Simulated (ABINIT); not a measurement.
# BAs (F-43m): G0W0 with and without spin-orbit coupling

Wanted: the effect of spin-orbit coupling on the quasiparticle gap of BAs (F-43m).

Program: ABINIT 10.8.3. Level of theory: PBE and many-body steps on it, plane waves. Results are calculated unless marked as measured.

**What was measured.**

- Gap 1.82 eV: indirect optical gap from absorption edge; UV-visible absorption; 300 K; bulk crystal (single crystal grown by chemical vapor transport) (“Basic Physical Properties of Cubic Boron Arsenide”, 2019, arxiv:1911.11281).

- Gap 4.12 eV: direct gap from square of absorption coefficient, average of two samples; spectroscopic ellipsometry; 300 K; bulk crystal (CVT-grown opaque bulk crystals) (“Optical properties of cubic boron arsenide”, 2019, arxiv:1911.04914).

- Gap 2.02 eV: indirect gap from square root of absorption coefficient, average of three samples; transmission and reflection spectroscopy; 300 K; bulk crystal (CVT-grown platelets about 10 um thick) (“Optical properties of cubic boron arsenide”, 2019, arxiv:1911.04914).

**1. The starting structure**

It takes space group F-43m (No. 216, cubic). The conventional cell has a = 4.777 Å, b = 4.777 Å, c = 4.777 Å, α = 90.00°, β = 90.00°, γ = 90.00°. B has 4 As at 2.07 Å nearest. Nearest to As lie 4 B at 2.07 Å. Farther neighbours are not listed.

The cell and positions come from the Crystallography Open Database and are kept as given unless a step says otherwise.

**2. Empty states on the mesh, 4×4×4 mesh, 41 bands**

This step: ABINIT 10.8.3; DFT, PBE, plane waves, norm-conserving pseudopotentials.

The sums over transitions need many empty states on a uniform mesh; this step solves for them.

The input, run.abi:

```
acell 3*1.0 Angstrom
rprim 
  -0.000000000000 2.388500000000 2.388500000000
  2.388500000000 -0.000000000000 2.388500000000
  2.388500000000 2.388500000000 -0.000000000000
ntypat 2
znucl 5 33
natom 2
typat 1 2
xred 
  0.000000000000 0.000000000000 0.000000000000
  0.250000000000 0.250000000000 0.250000000000
pp_dirpath "pseudos"
pseudos "B.upf, As.upf"
ecut 44
ngkpt 4 4 4
nshiftk 1
shiftk 0 0 0
kptopt 1
chksymbreak 0
iscf -2
irdden 1
istwfk *1
nband 41
nbdbuf 4
tolwfr 1e-09
nstep 60
prtvol 0
indata_prefix "in"
outdata_prefix "out"
tmpdata_prefix "tmp"
```

Run with:

```sh
> OMP_NUM_THREADS=1 mpirun -n 4 abinit run.abi > log
```

Numbers of over 12 decimals in the logs are rounded to 6 here.

Log:

```text
.Version 10.8.3 of ABINIT. v10.8.2 released Aug 2026.

 Symmetries : space group F-4 3 m (#216); Bravais cF (face-center cubic)
[... echo of the input left out ...]
== DATASET  1 ==================================================================
-   mpi_nproc: 4, omp_nthreads: 1 (-1 if OMP is not activated)

--- !DatasetInfo
iteration_state: {dtset: 1, }
dimensions: {natom: 2, nkpt: 8, mband: 41, nsppol: 1, nspinor: 1, nspden: 1, mpw: 2637, }
cutoff_energies: {ecut:  44.0, pawecutdg:  -1.0, }
[...]
1.39003    1.39004    1.39004    1.64868    1.64868    1.64868    1.66837    1.66837
   1.66837    1.70163    1.70163    2.07824    2.11807    2.11807    2.11807    2.28346
   2.28378
 prteigrs : prtvol=0 or 1, do not print more k-points.

== END DATASET(S) ==============================================================
================================================================================

 -outvars: echo values of variables after computation  --------
            nband          41
             nkpt           8
          spgroup         216
 [... the other variables as echoed above ...]

 Calculation completed.
```

The job ended after 5.6 s (4 MPI ranks of Intel Xeon Platinum 8488C (Sapphire Rapids), shared host; peak memory 0.29 GiB; 22 s of CPU time).

Numbers from this step:

| Property | Result |
| --- | --- |
| gap | 1.453 eV |
| k of the valence top | 0, 0, 0 |
| k of the conduction bottom | 0.5, 0.5, 0 |
| least direct gap | 3.289 eV |
| k points computed | 8 |
| lowest point of the top converged band, above the valence top | 37.98 eV |

On this mesh the gap is 1.453 eV.

The density comes from a self-consistent run that is not shown.

**3. Screening, 4×4×4 mesh, 37 bands, screening to 119.7 eV**

The RPA dielectric matrix is built and inverted for each q.

This step: RPA screening on PBE, plane waves, norm-conserving pseudopotentials.

run.abi: that of step 2 with these lines changed.

```diff
@@ -20,10 +20,11 @@
 chksymbreak 0
-iscf -2
-irdden 1
 istwfk *1
-nband 41
-nbdbuf 4
-tolwfr 1e-09
-nstep 60
-prtvol 0
+occopt 1
+irdwfk 1
+optdriver 3
+nband 37
+ecuteps 4.4
+inclvkb 0
+awtr 1
+symchi 1
 indata_prefix "in"
```

Log:

```text
.Version 10.8.3 of ABINIT. v10.8.2 released Aug 2026.

 Symmetries : space group F-4 3 m (#216); Bravais cF (face-center cubic)
[... echo of the input left out ...]
== DATASET  1 ==================================================================
-   mpi_nproc: 4, omp_nthreads: 1 (-1 if OMP is not activated)

--- !DatasetInfo
iteration_state: {dtset: 1, }
dimensions: {natom: 2, nkpt: 8, mband: 37, nsppol: 1, nspinor: 1, nspden: 1, mpw: 2637, }
cutoff_energies: {ecut:  44.0, pawecutdg:  -1.0, }
electrons: {nelect:   2.60000000E+01, charge:   0.00000000E+00, occopt:   1.00000000E+00, tsmear:   1.00000000E-02, }

 SCREENING: Calculation of the susceptibility and dielectric matrices

 Based on a program developped by R.W. Godby, V. Olevano, G. Onida, and L. Reining.
 Incorporated in ABINIT by V. Olevano, G.-M. Rignanese, and M. Torrent.
.Using double precision arithmetic ; gwpc =  8

[... cell and pseudopotentials left out ...]
--------------------------------------------------------------------------------

 ==== K-mesh for the wavefunctions ====
 Number of points in the irreducible wedge :     8
[... list of points left out ...]
 Together with 24 symmetry operations and time-reversal symmetry
 yields    64 points in the full Brillouin Zone.

 ==== Q-mesh for the screening function ====
 Number of points in the irreducible wedge :     8
[... list of points left out ...]
 Together with 24 symmetry operations and time-reversal symmetry
 yields    64 points in the full Brillouin Zone.

 setmesh: FFT mesh size selected  =    25x   25x   25
          total number of points  =        15625

 vcoul_init : cutoff-mode = AUXILIARY_FUNCTION
 q-points for optical limit:   1
     1)      0.000010    0.000020    0.000030

- screening: taking advantage of time-reversal symmetry
- Maximum band index for partially occupied states nbvw = 13
- Remaining bands to be divided among processors   nbcw = 24
- Number of bands treated by each node ~6

 Number of electrons calculated from density =   26.0000; Expected =   26.0000
 average of density, n =  0.141374
 r_s =    1.1908
 omega_plasma =   36.2695 [eV]

 calculating chi0 at frequencies [eV] :
  1    0.000000E+00    0.000000E+00
  2    0.000000E+00    3.626946E+01

--------------------------------------------------------------------------------
  q-point number  1        q = ( 0.000000, 0.000000, 0.000000) [r.l.u.]
--------------------------------------------------------------------------------
[... chi0 elements left out ...]
 For q-point:  0.000010 0.000020 0.000030
  dielectric constant =  17.1074
  dielectric constant without local fields =  18.7191

  Average fulfillment of the sum rule on Im[epsilon] for q-point    1 :     24.60  [%]
[... wings left out ...]
  q-point number  2        q = ( 0.250000, 0.000000, 0.000000) [r.l.u.]
--------------------------------------------------------------------------------
[... chi0 elements left out ...]
  Average fulfillment of the sum rule on Im[epsilon] for q-point    2 :     33.33  [%]

 [... 6 further q-points ...]
```

Elapsed: 4.1 s, on 4 MPI ranks; peak memory 0.46 GiB; 16 s of CPU time.

This step gave:

| Quantity | Value |
| --- | --- |
| ε∞ with local fields, on this mesh, along the program's q direction | 17.11 |
| the same without local fields | 18.72 |
| plasma frequency | 36.27 eV |
| plane waves in the screening matrix | 65 |

Local fields lower ε∞ by 9 %. On a Γ-centred mesh this coarse the value itself is usually too large, while a short band sum pulls it down.

**4. Scalar-relativistic**

The self-energy is evaluated for the states that the input lists, and the levels follow from it, in one-shot runs by the linearised quasiparticle equation.

This step: G0W0 on PBE, plane waves, norm-conserving pseudopotentials.

run.abi: that of step 3 with these lines changed.

```diff
@@ -23,8 +23,17 @@
 irdwfk 1
-optdriver 3
+optdriver 4
 nband 37
+gwcalctyp 0
+ecutsigx 44
+symsigma 1
+nkptgw 2
+kptgw 
+  0.0000000000 0.0000000000 0.0000000000
+  0.5000000000 0.5000000000 0.0000000000
+bdgw 
+  11 16
+  12 15
 ecuteps 4.4
-inclvkb 0
-awtr 1
-symchi 1
+irdscr 1
+ppmodel 1
 indata_prefix "in"
```

Log:

```text
.Version 10.8.3 of ABINIT. v10.8.2 released Aug 2026.

 Symmetries : space group F-4 3 m (#216); Bravais cF (face-center cubic)
[... echo of the input left out ...]
== DATASET  1 ==================================================================
-   mpi_nproc: 4, omp_nthreads: 1 (-1 if OMP is not activated)

--- !DatasetInfo
iteration_state: {dtset: 1, }
dimensions: {natom: 2, nkpt: 8, mband: 37, nsppol: 1, nspinor: 1, nspden: 1, mpw: 2637, }
cutoff_energies: {ecut:  44.0, pawecutdg:  -1.0, }
electrons: {nelect:   2.60000000E+01, charge:   0.00000000E+00, occopt:   1.00000000E+00, tsmear:   1.00000000E-02, }

 SIGMA: Calculation of the GW corrections

 Based on a program developped by R.W. Godby, V. Olevano, G. Onida, and L. Reining.
 Incorporated in ABINIT by V. Olevano, G.-M. Rignanese, and M. Torrent.
.Using double precision arithmetic ; gwpc =  8

[... cell and pseudopotentials left out ...]
--------------------------------------------------------------------------------

 ==== K-mesh for the wavefunctions ====
 Number of points in the irreducible wedge :     8
[... list of points left out ...]
 Together with 24 symmetry operations and time-reversal symmetry
 yields    64 points in the full Brillouin Zone.

 ==== Q-mesh for screening function ====
 Number of points in the irreducible wedge :     8
[... list of points left out ...]
 Together with 24 symmetry operations and time-reversal symmetry
 yields    64 points in the full Brillouin Zone.

 vcoul_init : cutoff-mode = AUXILIARY_FUNCTION
 q-points for optical limit:   1
     1)      0.000010    0.000020    0.000030
 setmesh: FFT mesh size selected  =    40x   40x   40
          total number of points  =        64000

 Number of electrons calculated from density =   26.0000; Expected =   26.0000
 average of density, n =  0.141374
 r_s =    1.1908
 omega_plasma =   36.2695 [eV]

 === KS Band Gaps ===
  >>>> For spin  1
   Minimum direct gap =   3.2894 [eV], located at k-point      :   0.0000  0.0000  0.0000
   Fundamental gap    =   1.4532 [eV], Top of valence bands at :   0.0000  0.0000  0.0000
                                       Bottom of conduction at :   0.5000  0.5000  0.0000
 SIGMA fundamental parameters:
 PLASMON POLE MODEL  1
 number of plane-waves for SigmaX                 2637
 number of plane-waves for SigmaC and W             65
 number of plane-waves for wavefunctions          2637
 number of bands                                    37
 number of independent spin polarizations            1
 number of spinorial components                      1
 number of k-points in IBZ                           8
 number of q-points in IBZ                           8
 number of symmetry operations                      24
 number of k-points in BZ                           64
 number of q-points in BZ                           64
 number of frequencies for dSigma/dE                 9
 frequency step for dSigma/dE [eV]                0.25
 number of omega for Sigma on real axis              0
 max omega for Sigma on real axis  [eV]           0.00
 zcut for avoiding poles [eV]                     0.10

 EPSILON^-1 parameters (SCR file):
 dimension of the eps^-1 matrix on file             65
 dimension of the eps^-1 matrix used                65
 number of plane-waves for wavefunctions          2637
 number of bands                                    37
 number of q-points in IBZ                           8
 number of frequencies                               2
 number of real frequencies                          1
 number of imag frequencies                          1

 matrix elements of self-energy operator (all in [eV])

 Perturbative Calculation

--- !SelfEnergy_ee
iteration_state: {dtset: 1, }
kpoint     : [   0.000,    0.000,    0.000, ]
spin       : 1
KS_gap     :    3.289
QP_gap     :    4.046
Delta_QP_KS:    0.757
data: !SigmaeeData |
     Band     E0 <VxcDFT>   SigX SigC(E0)      Z dSigC/dE  Sig(E)    E-E0       E
       11   7.999 -14.202 -15.766   1.665   0.812  -0.231 -14.120   0.082   8.081
       12   7.999 -14.202 -15.766   1.665   0.812  -0.231 -14.120   0.082   8.081
       13   7.999 -14.202 -15.766   1.665   0.812  -0.231 -14.120   0.082   8.081
       14  11.288 -13.050  -8.192  -3.830   0.815  -0.227 -12.211   0.839  12.127
       15  11.288 -13.050  -8.192  -3.830   0.815  -0.227 -12.211   0.839  12.127
       16  11.288 -13.050  -8.192  -3.830   0.815  -0.227 -12.211   0.839  12.127

--- !SelfEnergy_ee
iteration_state: {dtset: 1, }
kpoint     : [   0.500,    0.500,    0.000, ]
spin       : 1
KS_gap     :    5.527
QP_gap     :    6.187
Delta_QP_KS:    0.660
data: !SigmaeeData |
     Band     E0 <VxcDFT>   SigX SigC(E0)      Z dSigC/dE  Sig(E)    E-E0       E
       12   3.925 -13.089 -16.266   2.842   0.797  -0.255 -13.356  -0.267   3.658
       13   3.925 -13.089 -16.266   2.842   0.797  -0.255 -13.356  -0.267   3.658
       14   9.452 -11.147  -6.839  -3.829   0.822  -0.217 -10.753   0.393   9.845
       15   9.457 -11.350  -6.931  -3.852   0.825  -0.211 -10.881   0.469   9.926

== END DATASET(S) ==============================================================
================================================================================

 -outvars: echo values of variables after computation  --------
           etotal      0.0000000000E+00
            nband          37
             nkpt           8
          spgroup         216
 [... the other variables as echoed above ...]

 Calculation completed.
```

It took 3 s on 4 MPI ranks; peak memory 0.15 GiB.

This step gave:

| Property | Result |
| --- | --- |
| G0W0 gap on the points computed | 1.764 eV |
| starting gap on the mesh | 1.453 eV |
| k of the valence top | 0, 0, 0 |
| k of the conduction bottom | 0.5, 0.5, 0 |
| Z at the valence top | 0.812 |
| Z at the conduction bottom | 0.822 |
| least direct G0W0 gap on the computed points | 4.046 eV |

The gap on the mesh goes from 1.45 eV to 1.76 eV, a correction of +0.31 eV.

**5. Empty states on the mesh, 4×4×4 mesh, 80 bands**

This step: DFT, PBE with spin-orbit coupling, plane waves, norm-conserving pseudopotentials.

run.abi: that of step 4 with these lines changed.

```diff
@@ -15,2 +15,3 @@
 ecut 44
+nspinor 2
 ngkpt 4 4 4
@@ -20,20 +21,10 @@
 chksymbreak 0
+iscf -2
+irdden 1
 istwfk *1
-occopt 1
-irdwfk 1
-optdriver 4
-nband 37
-gwcalctyp 0
-ecutsigx 44
-symsigma 1
-nkptgw 2
-kptgw 
-  0.0000000000 0.0000000000 0.0000000000
-  0.5000000000 0.5000000000 0.0000000000
-bdgw 
-  11 16
-  12 15
-ecuteps 4.4
-irdscr 1
-ppmodel 1
+nband 80
+nbdbuf 6
+tolwfr 1e-09
+nstep 60
+prtvol 0
 indata_prefix "in"
```

Log:

```text
.Version 10.8.3 of ABINIT. v10.8.2 released Aug 2026.

 Symmetries : space group F-4 3 m (#216); Bravais cF (face-center cubic)
[... echo of the input left out ...]
== DATASET  1 ==================================================================
-   mpi_nproc: 4, omp_nthreads: 1 (-1 if OMP is not activated)

--- !DatasetInfo
iteration_state: {dtset: 1, }
dimensions: {natom: 2, nkpt: 8, mband: 80, nsppol: 1, nspinor: 2, nspden: 1, mpw: 2637, }
cutoff_energies: {ecut:  44.0, pawecutdg:  -1.0, }
[...]
1.66844    1.66844    1.70180    1.70180    1.70180    1.70180    2.07857    2.07857
   2.11310    2.11310    2.12071    2.12071    2.12071    2.12071    2.28357    2.28384
 prteigrs : prtvol=0 or 1, do not print more k-points.

== END DATASET(S) ==============================================================
================================================================================

 -outvars: echo values of variables after computation  --------
            nband          80
             nkpt           8
          spgroup         216
 [... the other variables as echoed above ...]

 Calculation completed.
```

The job ended after 27 s (4 MPI ranks; peak memory 0.35 GiB; 1.8 min of CPU time).

Numbers from this step:

- gap: 1.385 eV
- k of the valence top: 0, 0, 0
- k of the conduction bottom: 0.5, 0.5, 0
- least direct gap: 3.082 eV
- k points computed: 8
- lowest point of the top converged band, above the valence top: 37.92 eV

On this mesh the gap is 1.385 eV.

The density comes from a self-consistent run that is not shown, made with spin-orbit coupling and fully relativistic files.

**6. Screening, 4×4×4 mesh, 74 bands, screening to 119.7 eV**

This step: RPA screening on PBE with spin-orbit coupling, plane waves, norm-conserving pseudopotentials.

run.abi: that of step 5 with these lines changed.

```diff
@@ -21,10 +21,11 @@
 chksymbreak 0
-iscf -2
-irdden 1
 istwfk *1
-nband 80
-nbdbuf 6
-tolwfr 1e-09
-nstep 60
-prtvol 0
+occopt 1
+irdwfk 1
+optdriver 3
+nband 74
+ecuteps 4.4
+inclvkb 0
+awtr 1
+symchi 1
 indata_prefix "in"
```

Log:

```text
.Version 10.8.3 of ABINIT. v10.8.2 released Aug 2026.

 Symmetries : space group F-4 3 m (#216); Bravais cF (face-center cubic)
[... echo of the input left out ...]
== DATASET  1 ==================================================================
-   mpi_nproc: 4, omp_nthreads: 1 (-1 if OMP is not activated)

--- !DatasetInfo
iteration_state: {dtset: 1, }
dimensions: {natom: 2, nkpt: 8, mband: 74, nsppol: 1, nspinor: 2, nspden: 1, mpw: 2637, }
cutoff_energies: {ecut:  44.0, pawecutdg:  -1.0, }
electrons: {nelect:   2.60000000E+01, charge:   0.00000000E+00, occopt:   1.00000000E+00, tsmear:   1.00000000E-02, }

 SCREENING: Calculation of the susceptibility and dielectric matrices

 Based on a program developped by R.W. Godby, V. Olevano, G. Onida, and L. Reining.
 Incorporated in ABINIT by V. Olevano, G.-M. Rignanese, and M. Torrent.
.Using double precision arithmetic ; gwpc =  8

[... cell and pseudopotentials left out ...]
--------------------------------------------------------------------------------

 ==== K-mesh for the wavefunctions ====
 Number of points in the irreducible wedge :     8
[... list of points left out ...]
 Together with 24 symmetry operations and time-reversal symmetry
 yields    64 points in the full Brillouin Zone.

 ==== Q-mesh for the screening function ====
 Number of points in the irreducible wedge :     8
[... list of points left out ...]
 Together with 24 symmetry operations and time-reversal symmetry
 yields    64 points in the full Brillouin Zone.

 setmesh: FFT mesh size selected  =    25x   25x   25
          total number of points  =        15625

 vcoul_init : cutoff-mode = AUXILIARY_FUNCTION
 q-points for optical limit:   1
     1)      0.000010    0.000020    0.000030

- screening: taking advantage of time-reversal symmetry
- Maximum band index for partially occupied states nbvw = 26
- Remaining bands to be divided among processors   nbcw = 48
- Number of bands treated by each node ~12

 Number of electrons calculated from density =   26.0000; Expected =   26.0000
 average of density, n =  0.141374
 r_s =    1.1908
 omega_plasma =   36.2695 [eV]

 calculating chi0 at frequencies [eV] :
  1    0.000000E+00    0.000000E+00
  2    0.000000E+00    3.626946E+01

--------------------------------------------------------------------------------
  q-point number  1        q = ( 0.000000, 0.000000, 0.000000) [r.l.u.]
--------------------------------------------------------------------------------
[... chi0 elements left out ...]
 For q-point:  0.000010 0.000020 0.000030
  dielectric constant =  17.1257
  dielectric constant without local fields =  18.7378

  Average fulfillment of the sum rule on Im[epsilon] for q-point    1 :     24.61  [%]
[... wings left out ...]
  q-point number  2        q = ( 0.250000, 0.000000, 0.000000) [r.l.u.]
--------------------------------------------------------------------------------
[... chi0 elements left out ...]
  Average fulfillment of the sum rule on Im[epsilon] for q-point    2 :     33.37  [%]

 [... 6 further q-points ...]
```

Run time: 30 s. Hardware: 4 MPI ranks; peak memory 0.97 GiB.

Numbers from this step:

```
ε∞ with local fields, on this mesh, along the program's q direction : 17.13
the same without local fields                                       : 18.74
plasma frequency                                                    : 36.27 eV
plane waves in the screening matrix                                 : 65
```

(Continued in part 2 of 2.)

[Paths, hosts, dates, memory and timing lines, banners, echoed tables and standing remarks are left out of the program output.]

[Logs are printed without paths, hosts, clocks, repeated set-up lines and the standing remarks that a program may print on its own settings, such as how far it seeks lower states.]

[Runs of the session that timed out or met a known fault of the program may be left out.]

[Hosts, paths, dates, database ids (printed as entryN), source tags and the programs' standing remarks are cut or masked in the printed files.]

[G0W0 gaps are taken among the corrected bands and points alone; a level outside them can change the order at an edge.]

[Where the unnamed code stands beside ABINIT at settings called matched, ABINIT's density can come from a denser mesh and the files from another edition; pairs whose starting gaps differed by over 0.03 eV were left out, so agreement reads better than it is.]
